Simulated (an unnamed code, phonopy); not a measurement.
Entries from a set of simulations; values are calculated unless marked as measured.

```cif
data_au
_symmetry_space_group_name_H-M 'Fm-3m'
_symmetry_Int_Tables_number 225
_cell_length_a 4.0835
_cell_length_b 4.0835
_cell_length_c 4.0835
_cell_angle_alpha 90.000
_cell_angle_beta 90.000
_cell_angle_gamma 90.000
_cell_volume 68.09
loop_
_atom_site_label
_atom_site_type_symbol
_atom_site_symmetry_multiplicity
_atom_site_Wyckoff_symbol
_atom_site_fract_x
_atom_site_fract_y
_atom_site_fract_z
_atom_site_occupancy
Au1 Au 4 a 0.00000 0.00000 0.00000 1
_calc_subject 'Au (Gold, Fm-3m): phonons against volume'
_calc_method 'DFT PBEsol, scalar-relativistic, plane waves, PAW'
_calc_program 'unnamed code and phonopy 4.10.0'
_calc_settings_of_one_run 'cutoff 420 eV, 20×20×20 k-mesh, Methfessel-Paxton occupations, smearing width 0.2 eV, 4×4×4 q-mesh'
_calc_cost '14 runs, 19 min in all on 4 threads of Intel Xeon Platinum 8259CL at 2.50GHz (Skylake/Cascade Lake), shared host (the runs of this entry)'
_calc_notes 'The database entry behind the starting cell differs from later determinations by our own check (0.1 to 0.3 % short, probably kX units). The fit leaves out the electrons’ free energy, which adds to C_P and to the expansion of a metal at high temperature.'
_calc_volume_expansion_coefficient_at_300_k '51.23 1e-6/K'
_calc_isothermal_bulk_modulus_at_300_k '155.0 GPa'
_calc_c_p_at_300_k '25.85 J/mol-atom/K'
_calc_grueneisen_parameter_at_300_k '3.364'
_calc_mean_mode_grueneisen_parameter_at_300_k '3.22'
```

[Logs are printed without paths, hosts, clocks, repeated set-up lines and the standing remarks that a program may print on its own settings, such as how far it seeks lower states.]

[Hosts, paths, dates, database ids (printed as entryN), source tags and the programs' standing remarks are cut or masked in the printed files.]

[A step with changed settings may run another functional than the one named; its input shows which.]
